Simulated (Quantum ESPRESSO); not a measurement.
# CrAgSe2: energy over the lowest, ferro + against volume, fitted and tested on a withheld row

System: CrAgSe2, 1 Cr, 1 Ag and 2 Se in the cell, space group R3m. From the study “How volume moves the moments of CrAgSe2”.

Method: PBE with U = 3.5 eV on Cr d; plane waves with GBRV 1.5 PBE potentials (Quantum ESPRESSO 7.5). Settings shared by all rows: cutoff 544.23 eV, fermi-dirac occupations, smearing width 0.05 eV.

Results; the value marked ? is withheld:

| volume (factor) | energy over the lowest, ferro + (meV an atom) |
| --- | --- |
| 0.92 | 124.4 |
| 0.96 | 64.2 |
| 1 | 26.2 |
| 1.04 | ? |
| 1.08 | 0.0 |

**Question.** Choose a law, fit it, and give the withheld energy over the lowest, ferro + (volume = 1.04 factor).

**Law.** Energy against volume follows the Birch–Murnaghan form, which is a polynomial in the Eulerian strain: second order (which fixes B′ at 4), a parabola in t = (V/1)^(−2/3) − 1. In symbols, E = c0 + c1 t + c2 t², with energy over the lowest, ferro + in meV an atom.

**Fit.** Least squares on 4 rows gives c0 = 26.063, c1 = 1079.97 and c2 = 11184.3.

| volume (factor) | t | computed | fit | computed − fit |
| --- | --- | --- | --- | --- |
| 0.92 | 0.057162 | 124.4 | 124.34 | 0.06 |
| 0.96 | 0.027588 | 64.2 | 64.37 | -0.17 |
| 1 | 0 | 26.2 | 26.06 | 0.14 |
| 1.08 | -0.050013 | 0.0 | 0.03 | -0.03 |

The slope vanishes at t = -0.04828, so the minimum lies at V = 1 × (1 + t)^(−3/2) = 1.077. That is the minimum of this magnetic state alone.

Shape and fractional positions are held, so this modulus can lie above that of a cell free to relax.

**Prediction.** At volume = 1.04 factor, t = -0.025808, so the law predicts 5.64 meV an atom. The computed value is 5.9 meV an atom, 0.26 above the prediction. The row lies between fitted rows, so this is an interpolation.

Wall times in the study that this comes from, which may hold more runs than are used here (Quantum ESPRESSO's pw.x, SCF, CrAgSe2, cutoff 544.2 eV), all on 4 MPI ranks of Intel Xeon 6975P-C (Granite Rapids), shared host:

| level | atoms | k-mesh | runs | wall time |
| --- | --- | --- | --- | --- |
| PBE+U, spin-polarised | 4 | 8×8×8 | 5 | 2.4 to 3 min each |
| PBE+U, spin-polarised | 8 | 8×8×4 | 5 | 13 to 15 min each |
| PBE+U | 4 | 8×8×8 | 5 | 81 s to 2.2 min each |

[Hosts, paths, dates, database ids (printed as entryN), source tags and the programs' standing remarks are cut or masked in the printed files.]

[Where a cell is said to come from a database of computed structures, the database is the Materials Project.]
